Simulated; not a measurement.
# ThI4 (P2_1/c) (80 atoms): geometry optimisation

Aim: bring ThI4 (P2_1/c) (80 atoms) to a nearby minimum of the energy and see what moves.

Calculated with an electronic-structure code; Kohn-Sham DFT, PBE, norm-conserving pseudopotentials, plane waves.

## (1) Set-up

The cell holds 80 atoms: 16 Th and 64 I. Its edges and angles: a = 15.532 Å, b = 16.136 Å, c = 14.283 Å, α = 90.0°, β = 113.8°, γ = 90.0°. It derives from ThI4 (P2_1/c), repeated 2×2×1. ThI4, space group P2_1/c, structure from the Crystallography Open Database, 2 x 2 x 1 conventional cells; every coordinate displaced by a Gaussian of 0.01 Å.

Limits known from the start: Only the Γ point is sampled, in a cell whose shortest periodic width is 13 Å. Spin–orbit coupling is left out, which matters for the levels of the heavy elements.

## (2) Single point at the start

A single point comes first, to see the forces before anything moves.

Contents of input.yaml:

```yaml
crystal:
  lattice:
    - [15.532, 0.0, 0.0]
    - [0.0, 16.136, 0.0]
    - [-5.77152, 0.0, 13.06465]
  atoms:
    - { symbol: Th, position: [0.00202, 0.00669, 0.18257] }
    - { symbol: Th, position: [0.49616, 0.25733, 0.31666] }
    - { symbol: Th, position: [0.49753, 0.49234, 0.81715] }
    - { symbol: Th, position: [0.00203, 0.24212, 0.68277] }
    - { symbol: I, position: [0.12602, 0.45508, 0.06045] }
    - { symbol: I, position: [0.37551, 0.20538, 0.44085] }
    - { symbol: I, position: [0.37443, 0.04506, 0.94183] }
    - { symbol: I, position: [0.12426, 0.29406, 0.5588] }
    - { symbol: I, position: [0.3396, 0.12707, 0.17933] }
    - { symbol: I, position: [0.16016, 0.37801, 0.32063] }
    - { symbol: I, position: [0.15895, 0.37362, 0.82035] }
    - { symbol: I, position: [0.34103, 0.12405, 0.68064] }
    - { symbol: I, position: [0.38584, 0.34705, 0.09764] }
    - { symbol: I, position: [0.1135, 0.09648, 0.40236] }
    - { symbol: I, position: [0.11412, 0.15441, 0.90307] }
    - { symbol: I, position: [0.38719, 0.40451, 0.59886] }
    - { symbol: I, position: [0.07513, 0.18192, 0.15127] }
    - { symbol: I, position: [0.42647, 0.43194, 0.34902] }
    - { symbol: I, position: [0.42586, 0.31826, 0.84938] }
    - { symbol: I, position: [0.07565, 0.06791, 0.65071] }
    - { symbol: Th, position: [0.0026, 0.50568, 0.18227] }
    - { symbol: Th, position: [0.49683, 0.75728, 0.31606] }
    - { symbol: Th, position: [0.49605, 0.99196, 0.81544] }
    - { symbol: Th, position: [0.00214, 0.74281, 0.68395] }
    - { symbol: I, position: [0.12617, 0.95487, 0.05904] }
    - { symbol: I, position: [0.37639, 0.70492, 0.44355] }
    - { symbol: I, position: [0.37566, 0.54591, 0.94091] }
    - { symbol: I, position: [0.12503, 0.79482, 0.55765] }
    - { symbol: I, position: [0.3406, 0.62582, 0.17985] }
    - { symbol: I, position: [0.15895, 0.87697, 0.31916] }
    - { symbol: I, position: [0.15981, 0.87368, 0.82001] }
    - { symbol: I, position: [0.34011, 0.62358, 0.67983] }
    - { symbol: I, position: [0.38483, 0.84616, 0.0964] }
    - { symbol: I, position: [0.11471, 0.59577, 0.40185] }
    - { symbol: I, position: [0.11468, 0.65354, 0.90278] }
    - { symbol: I, position: [0.38637, 0.90393, 0.59914] }
    - { symbol: I, position: [0.07602, 0.68144, 0.15187] }
    - { symbol: I, position: [0.42449, 0.93213, 0.34737] }
    - { symbol: I, position: [0.42275, 0.81781, 0.84643] }
    - { symbol: I, position: [0.07462, 0.56861, 0.65154] }
    - { symbol: Th, position: [0.50374, 0.00829, 0.18404] }
    - { symbol: Th, position: [0.99731, 0.25685, 0.31625] }
    - { symbol: Th, position: [0.99717, 0.49248, 0.81642] }
    - { symbol: Th, position: [0.50395, 0.24183, 0.68467] }
    - { symbol: I, position: [0.62386, 0.45555, 0.05874] }
    - { symbol: I, position: [0.87655, 0.20514, 0.44256] }
    - { symbol: I, position: [0.87563, 0.04556, 0.9415] }
    - { symbol: I, position: [0.62255, 0.29593, 0.55797] }
    - { symbol: I, position: [0.84134, 0.12766, 0.18042] }
    - { symbol: I, position: [0.65921, 0.37632, 0.31903] }
    - { symbol: I, position: [0.65827, 0.37293, 0.82025] }
    - { symbol: I, position: [0.84061, 0.12283, 0.68029] }
    - { symbol: I, position: [0.886, 0.34482, 0.09789] }
    - { symbol: I, position: [0.61457, 0.09505, 0.40277] }
    - { symbol: I, position: [0.61449, 0.15432, 0.90335] }
    - { symbol: I, position: [0.88586, 0.40355, 0.59732] }
    - { symbol: I, position: [0.57443, 0.18141, 0.15201] }
    - { symbol: I, position: [0.92419, 0.43228, 0.347] }
    - { symbol: I, position: [0.92596, 0.31832, 0.849] }
    - { symbol: I, position: [0.57514, 0.06693, 0.65258] }
    - { symbol: Th, position: [0.50346, 0.5076, 0.18399] }
    - { symbol: Th, position: [0.99635, 0.75778, 0.31553] }
    - { symbol: Th, position: [0.99598, 0.99234, 0.81594] }
    - { symbol: Th, position: [0.50435, 0.74306, 0.68462] }
    - { symbol: I, position: [0.62439, 0.95476, 0.05945] }
    - { symbol: I, position: [0.87513, 0.70518, 0.44105] }
    - { symbol: I, position: [0.87604, 0.54627, 0.94266] }
    - { symbol: I, position: [0.62433, 0.79507, 0.5589] }
    - { symbol: I, position: [0.84148, 0.62618, 0.17964] }
    - { symbol: I, position: [0.65995, 0.8776, 0.32041] }
    - { symbol: I, position: [0.65926, 0.87337, 0.82009] }
    - { symbol: I, position: [0.84017, 0.62371, 0.68078] }
    - { symbol: I, position: [0.88746, 0.84506, 0.09812] }
    - { symbol: I, position: [0.61383, 0.5952, 0.40302] }
    - { symbol: I, position: [0.61318, 0.65421, 0.90113] }
    - { symbol: I, position: [0.88632, 0.90439, 0.59658] }
    - { symbol: I, position: [0.57457, 0.68198, 0.15205] }
    - { symbol: I, position: [0.92361, 0.93127, 0.34886] }
    - { symbol: I, position: [0.9256, 0.81888, 0.84913] }
    - { symbol: I, position: [0.57405, 0.56762, 0.6521] }
kpoints:
  mp_grid: { grid: [1, 1, 1] }
hamiltonian:
  xc: pbe
  pseudopotentials: { kind: nc, accuracy: standard }
scf:
  occupations: { method: gaussian, width: 0.025 }
output:
  forces: true
```

The run is started by

```console
> dft run input.yaml --threads 8 --pin off --max-ram 15872MiB --backend cpu --events-out ev --progress --plain --runs-dir out
```

Numbers of over 12 decimals in the logs are rounded to 6 here.

The log of the run:

```text
Engine: dft, aarch64-unknown-linux-gnu
Pseudopotentials: kind: nc
Pseudopotential: Th, nc, valence charge 22, recommended cutoff 950 eV (normal), Th.nc.paw
Pseudopotential: I, nc, valence charge 7, recommended cutoff 952.398519 eV (normal), I.nc.paw (PseudoDojo's, or run here from an input of PseudoDojo's; its table is named by hamiltonian.pseudopotentials.accuracy)
[... 5 lines on functional and potentials left out ...]
Crystal: 80 atoms, lattice volume = 3274.319 Å³
Basis set: ecut = 952.398519 eV, 218481 PW (Γ), exchange–correlation on 320×360×288 points (8 copies of the dense FFT grid, shifted against one another)
Bands: 480, of which v1, the nominal top of the filled ones, is band 400 counted from 1 (399 counted from 0)
Symmetry: 1 space group operations
Space group: P1 (ITA 1), of the structure as read, at distance tolerance 1.5e-4 Å
k-points: 1
[... 2 lines on functional and potentials left out ...]
Initial density: superposition of atomic densities (chi_scale 0.1, normalization cell, long waves kept (reshape's long-wave potential 0.05 eV rms))
Initial wavefunctions: pseudopotential atomic-orbital guess
Functional: x = pbe(κ = 0.804, μ = 0.219515), c = pbe(β = 0.066725)
SCF iter   1: F=—  HF=-98504.846760 eV  |F-HF|=—  |Δ(HF+E_count)|=         —  Δρ=3.71e-1  dr2=1.27e4  ethr=3.10e-3  ⟨swp⟩=7.0  Hψ=2207  notcnv=0
preconditioner: auto → LDOS  [metal: Δε(μ)=0.004 eV  Ē_g=3.921 eV  σ=0.025 eV  W_gap=0.09  n_scr=556 (ndim 8)  ℏωp=14.7 eV  f_vac=0.043  D(μ)=268.23/eV (n_scr^D=3132)  β→1.0]
SCF iter   2: F=—  HF=-98139.099073 eV  |F-HF|=—  |Δ(HF+E_count)|=    3.66e2  Δρ=1.39e-1  dr2=1.86e2  ethr=3.10e-3  ⟨swp⟩=8.0  Hψ=1516  notcnv=0  defer=45
preconditioner: auto → Resta (q_TF=auto, 2.157 Å⁻¹)  ε∞=5.6  [insulator: Δε(μ)=1.463 eV  Ē_g=6.828 eV  σ=0.025 eV  W_gap=1.00  n_scr=556 (ndim 8)  ℏωp=14.7 eV  f_vac=0.082  D(μ)=0.00/eV (n_scr^D=0)  ε∞_Penn≈5.6  vacuum switching on, ρ_ref=3.4e-3 e/Å³  β→0.5]
SCF iter   3: F=—  HF=-98144.440191 eV  |F-HF|=—  |Δ(HF+E_count)|=    5.34e0  Δρ=5.36e-2  dr2=3.56e1  ethr=3.10e-3  ⟨swp⟩=8.0  Hψ=972  notcnv=0  defer=58
automatic band count: iteration 3 solves 464 bands in place of 480: the levels show a gap, and the empty bands left out lie too high to hold charge; the band table lists the bands solved (type scf.n_extra_bands for more)
SCF iter   4: F=—  HF=-98157.283140 eV  |F-HF|=—  |Δ(HF+E_count)|=    1.28e1  Δρ=1.35e-2  dr2=1.35e1  ethr=3.10e-3  ⟨swp⟩=8.0  Hψ=872  notcnv=0  defer=58
SCF iter   5: F=—  HF=-98156.307675 eV  |F-HF|=—  |Δ(HF+E_count)|=   9.75e-1  Δρ=1.03e-2  dr2=9.00e0  ethr=1.68e-3  ⟨swp⟩=6.0  Hψ=552  notcnv=0  defer=58
SCF iter   6: F=—  HF=-98155.141702 eV  |F-HF|=—  |Δ(HF+E_count)|=    1.17e0  Δρ=7.56e-3  dr2=4.86e0  ethr=1.12e-3  ⟨swp⟩=8.0  Hψ=435  notcnv=0  defer=58
SCF iter   7: F=—  HF=-98154.466160 eV  |F-HF|=—  |Δ(HF+E_count)|=   6.76e-1  Δρ=5.09e-3  dr2=2.16e0  ethr=6.07e-4  ⟨swp⟩=7.0  Hψ=566  notcnv=0  defer=58
SCF iter   8: F=—  HF=-98154.134065 eV  |F-HF|=—  |Δ(HF+E_count)|=   3.32e-1  Δρ=8.33e-4  dr2=4.94e-2  ethr=2.70e-4  ⟨swp⟩=12.0  Hψ=1091  notcnv=0  defer=60
SCF iter   9: F=—  HF=-98154.329749 eV  |F-HF|=—  |Δ(HF+E_count)|=   1.96e-1  Δρ=3.40e-3  dr2=9.37e-1  ethr=6.17e-6  ⟨swp⟩=9.0  Hψ=1480  notcnv=0  defer=64
SCF iter  10: F=—  HF=-98154.124906 eV  |F-HF|=—  |Δ(HF+E_count)|=   2.05e-1  Δρ=1.83e-4  dr2=3.18e-3  ethr=6.17e-6  ⟨swp⟩=12.0  Hψ=1191  notcnv=0  defer=58
SCF iter  11: F=—  HF=-98154.124709 eV  |F-HF|=—  |Δ(HF+E_count)|=   1.97e-4  Δρ=9.40e-5  dr2=4.22e-4  ethr=3.97e-7  ⟨swp⟩=4.0  Hψ=1360  notcnv=0  defer=58
SCF iter  12: F=—  HF=-98154.124605 eV  |F-HF|=—  |Δ(HF+E_count)|=   1.04e-4  Δρ=2.79e-5  dr2=2.34e-5  ethr=5.27e-8  ⟨swp⟩=2.0  Hψ=812  notcnv=0  defer=58
SCF iter  13: F=—  HF=-98154.127579 eV  |F-HF|=—  |Δ(HF+E_count)|=   2.97e-3  Δρ=9.54e-6  dr2=4.50e-6  ethr=2.93e-9  ⟨swp⟩=4.0  Hψ=858  notcnv=0  defer=58
SCF iter  14: F=—  HF=-98154.127579 eV  |F-HF|=—  |Δ(HF+E_count)|=   7.30e-7  Δρ=4.41e-6  dr2=2.34e-6  ethr=5.62e-10  ⟨swp⟩=4.0  Hψ=820  notcnv=0  defer=58
SCF iter  15: F=—  HF=-98154.127579 eV  |F-HF|=—  |Δ(HF+E_count)|=   2.02e-7  Δρ=1.28e-6  dr2=1.47e-7  ethr=2.92e-10  ⟨swp⟩=2.0  Hψ=696  notcnv=0  defer=58
SCF iter  16: F=-98154.127579 eV  HF=-98154.127579 eV  |F-HF|=5.54e-9  |Δ(HF+E_count)|=   4.10e-8  Δρ=4.18e-7  dr2=1.52e-8  ethr=1.25e-11  ⟨swp⟩=9.0  Hψ=2411  notcnv=0
SCF 1 converged in 16 iterations: F = -98154.127579 eV  dr2 = 1.52e-8
SCF converged after 16 iterations
Free energy (F): -98154.127579 eV
Harris-Foulkes:  -98154.127579 eV  (|F-HF|=5.54e-9)
Internal energy: -98154.127579 eV  (E = F + TS)
E sigma→0 (E₀):  -98154.127579 eV
Fermi energy:    6.251757 eV
--- Per-component energies (eV) ---
  E_band       = -14311.178322
  E_kinetic    = 32342.700350
  E_local      = -97265.322210  (includes V_loc(G=0)·N_el)
  E_nonlocal   = -2835.639869
  E_hartree    = 33606.089793
  E_xc         = -14788.083815
  E_vxc        = -13765.083535  (∫ρ·V_xc dr)
  E_ewald      = -49213.871829
  E_smearing   = -0.000000  (= −TS)
  E_closure    = -0.000000  (closes the sum)
  Σ components = -98154.127579   (vs F -98154.127579, Δ=0.00e0)
--- Forces (eV/Å), atoms counted from 1 ---
  atom   1  Th     0.14599427     0.10335896     0.03856153
  atom   2  Th     0.03429778    -0.00850446     0.00016086
  atom   3  Th    -0.16945467     0.05877401    -0.03171845
  atom   4  Th     0.14759693    -0.01136134     0.05442745
  atom   5  I      0.00453204    -0.01000154    -0.09821703
  atom   6  I     -0.05675228    -0.02835697     0.04527810
  atom   7  I      0.08235015    -0.01706977    -0.05507272
  atom   8  I      0.03121959     0.04819530     0.01112208
  atom   9  I      0.01516575     0.00614620     0.04711933
  atom  10  I     -0.01999537    -0.10826950     0.00388899
  atom  11  I      0.05601336    -0.02326076    -0.04595813
  atom  12  I     -0.05495717    -0.02999109     0.00074219
  atom  13  I     -0.02764372    -0.11674620    -0.08904158
  atom  14  I      0.03979328    -0.15449032     0.06025396
[...]
atom  79  I     -0.06330249    -0.12603945     0.05204314
  atom  80  I      0.10191161    -0.05532884    -0.09723483
  max |Σ_I F_I| component: 1.82e-5 eV/Å
```

The job ended after 2.3 min (8 threads of Arm Neoverse V1, shared host; peak memory 12 GiB; 18 min of CPU time).

Reading the cycles: dr2 is the Hartree energy of the density residual (eV), the measure of convergence; HF is the Harris–Foulkes estimate of the energy, which meets the free energy F at convergence.

The run gave:

```
free energy            : -98154.1276 eV
free energy per atom   : -1226.9266 eV/atom
SCF cycles             : 16
r.m.s. force component : 0.07738 eV/Å
longest force          : 0.28 eV/Å
Fermi energy           : 6.252 eV
```

The r.m.s. force component of 0.077 eV/Å sets the starting point.

Length of the force by element:

```tsv
element	coordination	atoms	mean length of the force (eV/Å)	spread	least	most
I	all	64	0.104	0.0527	0.0153	0.266
Th	all	16	0.175	0.0704	0.0353	0.28
```

## (3) Relaxation

The atoms are relaxed in the fixed cell, aiming at the force tolerance of the input.

Edit input.yaml of step 2 so:

```diff
@@ -16 +16,4 @@
   forces: true
+relax:
+  f_tol: 0.03
+  max_steps: 60
```

The log of the run:

```text
[...]
Crystal: 80 atoms, lattice volume = 3274.319 Å³
Basis set: ecut = 952.398519 eV, 218481 PW (Γ), exchange–correlation on 320×360×288 points (8 copies of the dense FFT grid, shifted against one another)
Bands: 480, of which v1, the nominal top of the filled ones, is band 400 counted from 1 (399 counted from 0)
Symmetry: 1 space group operations
[...]
k-points: 1
[...]
SCF iter   1: F=—  HF=-98504.846757 eV  |F-HF|=—  |Δ(HF+E_count)|=         —  Δρ=3.71e-1  dr2=1.27e4  ethr=3.10e-3  ⟨swp⟩=7.0  Hψ=2207  notcnv=0
[...]
SCF iter  13: F=-98154.127577 eV  HF=-98154.127579 eV  |F-HF|=1.63e-6  |Δ(HF+E_count)|=   6.69e-7  Δρ=9.57e-6  dr2=4.33e-6  ethr=2.81e-9  ⟨swp⟩=9.0  Hψ=2333  notcnv=0
SCF 1 converged in 13 iterations: F = -98154.127577 eV  dr2 = 4.33e-6
relax step   1: F+E_penalty+E_count = -98154.12757733 eV  Δ(F+E_penalty+E_count) = +0.000e0 eV  max|allowed force component| = 2.565e-1 eV/Å  Δτ_max = 0.0000 Å  (13 SCF iters, dr2 threshold 2.25e-5 eV, accepted)
[...]
relax step   2: F+E_penalty+E_count = -98154.19424298 eV  Δ(F+E_penalty+E_count) = -6.667e-2 eV  max|allowed force component| = 1.611e-1 eV/Å  Δτ_max = 0.0650 Å  (7 SCF iters, dr2 threshold 4.11e-6 eV, accepted)
[...]
relax step   3: F+E_penalty+E_count = -98154.22926414 eV  Δ(F+E_penalty+E_count) = -3.502e-2 eV  max|allowed force component| = 7.188e-3 eV/Å  Δτ_max = 0.0376 Å  (7 SCF iters, dr2 threshold 1.62e-6 eV, accepted)
[...]
relax step   4: F+E_penalty+E_count = -98154.22926430 eV  Δ(F+E_penalty+E_count) = -1.604e-7 eV  max|allowed force component| = 7.194e-3 eV/Å  Δτ_max = 0.0000 Å  (2 SCF iters, accepted)
SCF converged after 2 iterations
Free energy (F): -98154.229264 eV
[...]
Internal energy: -98154.229264 eV  (E = F + TS)
E sigma→0 (E₀):  -98154.229264 eV
Fermi energy:    6.242644 eV
[...]
--- Forces (eV/Å), atoms counted from 1 ---
  atom   1  Th     0.00344070    -0.00042545    -0.00144621
  atom   2  Th    -0.00171497     0.00476909    -0.00222011
  atom   3  Th    -0.00535011     0.00120768     0.00099230
  atom   4  Th     0.00486183    -0.00442409     0.00045363
  atom   5  I      0.00152382     0.00029038     0.00075267
  atom   6  I     -0.00088320    -0.00186149    -0.00059543
  atom   7  I     -0.00283535     0.00166684    -0.00132580
  atom   8  I     -0.00059749     0.00165588    -0.00137128
  atom   9  I      0.00145172    -0.00168622     0.00094843
  atom  10  I     -0.00186542    -0.00152180    -0.00108624
  atom  11  I      0.00027469     0.00087832     0.00047186
  atom  12  I     -0.00104861     0.00167960     0.00208376
  atom  13  I     -0.00266264    -0.00244238     0.00181313
  atom  14  I      0.00421998     0.00119175    -0.00278025
[...]
atom  79  I      0.00390171    -0.00036379     0.00139826
  atom  80  I     -0.00560192     0.00132534    -0.00034647
  max |Σ_I F_I| component: 1.53e-4 eV/Å
--- Relaxed structure (4 steps of the walk, 4 accepted, 0 SCFs on fresh bases) ---
  F+E_penalty+E_count = -98154.22926430 eV   max|allowed force component| = 7.194e-3 eV/Å
  atoms:
    - { symbol: Th, position: [0.00252857, 0.00798814, 0.182704] }
    - { symbol: Th, position: [0.497376, 0.257834, 0.317544] }
    - { symbol: Th, position: [0.497552, 0.491988, 0.817567] }
    - { symbol: Th, position: [0.00248451, 0.242247, 0.682665] }
[...]
- { symbol: I, position: [0.573115, 0.566647, 0.649470] }
```

The job ended after 5 min (8 threads; peak memory 12 GiB).

The steps of the relaxation:

```tsv
step	energy less that of the first step (eV)	largest force component (eV/Å)
1	0.0000	0.2565
2	-0.0667	0.1611
3	-0.1017	0.0072
4	-0.1017	0.0072
```

The atoms that moved most (Å):

```tsv
atom	dx	dy	dz	length
I39	0.043	-0.018	0.059	0.075
I37	-0.032	0.029	-0.033	0.054
I78	0.039	0.031	0.022	0.054
I58	0.021	0.016	0.047	0.054
I38	0.020	0.015	0.045	0.052
I73	-0.046	0.013	-0.010	0.049
I48	0.036	-0.028	0.016	0.049
I57	-0.008	0.029	-0.035	0.046
```

The relaxation changed the energy by -1.27 meV/atom, and atoms moved by 0.032 Å r.m.s., 0.075 Å at most.

## (4) Local order after relaxation

Bonds before and after, by the cutoffs listed below:

```tsv
pair	bonds before	bonds after	mean before (Å)	mean after (Å)	spread before (Å)	spread after (Å)
I-Th	128	128	3.201	3.207	0.058	0.054
```

Density 6.00 g/cm³, 40.93 Å³ an atom.

g(r), total and by pair (bins of 0.2 Å):

```tsv
r (Å)	total	I-I	I-Th	Th-Th
3.10	2.62	0.00	8.20	0.00
3.30	2.46	0.00	7.70	0.00
3.50	0.00	0.00	0.00	0.00
3.70	1.40	2.19	0.00	0.00
3.90	3.23	5.04	0.00	0.00
4.10	1.93	3.01	0.00	0.00
4.30	0.71	1.10	0.00	0.00
4.50	0.49	0.25	0.00	8.15
4.70	0.31	0.48	0.00	0.00
4.90	0.54	0.84	0.00	0.00
5.10	0.38	0.40	0.00	3.04
5.30	0.46	0.36	0.70	0.00
5.50	1.51	1.01	2.69	0.00
5.70	0.41	0.33	0.62	0.00
5.90	0.93	1.15	0.60	0.00
6.10	2.01	2.06	2.17	0.00
6.30	0.90	0.90	1.01	0.00
6.50	0.47	0.48	0.49	0.00
6.70	1.31	0.91	2.27	0.00
6.90	0.82	0.64	1.29	0.00
7.10	0.97	0.70	1.62	0.00
7.30	1.04	1.24	0.76	0.00
7.50	1.15	1.35	0.71	1.46
7.70	1.31	1.88	0.00	2.69
7.90	0.97	0.70	1.62	0.00
```

Bonds by pair of elements; cutoffs follow the first minimum of g(r), held within bounds set by covalent radii, and pairs that aren't listed don't count as bonded:

```tsv
pair A-B	cutoff (Å)	bonds	mean length (Å)	spread (Å)	shortest (Å)	B about A	A about B
I-Th	4.04	128	3.21	0.054	3.14	2	8
```

How many atoms have how many bonded neighbours:

```tsv
element	mean	2	8
I	2	64	0
Th	8	0	16
```

Bond angles, per cent of each kind in bins of 5°:

```tsv
angle (°)	I-Th-I	Th-I-Th
65–70	3.6	0.0
70–75	28.6	0.0
75–80	10.7	0.0
80–85	10.7	0.0
85–90	3.6	75.0
90–95	0.0	0.0
95–100	3.6	0.0
100–105	0.0	0.0
105–110	0.0	25.0
110–115	0.0	0.0
115–120	7.1	0.0
120–125	0.0	0.0
125–130	3.6	0.0
130–135	3.6	0.0
135–140	7.1	0.0
140–145	14.3	0.0
145–150	0.0	0.0
150–155	3.6	0.0
```

Bond angles (no mean is given where the spread exceeds 20°):

```tsv
angle	count	mean (°)	spread (°)
I-Th-I	448	-	-
Th-I-Th	64	93.5	7.9
```

Counting bonds as in the table, all I atoms have 2 and all Th atoms have 8 bonded neighbours.

[end of part 1 of 2]

[Logs are printed without paths, hosts, clocks, repeated set-up lines and the standing remarks that a program may print on its own settings, such as how far it seeks lower states.]

[Hosts, paths, dates, database ids (printed as entryN), source tags and the programs' standing remarks are cut or masked in the printed files.]
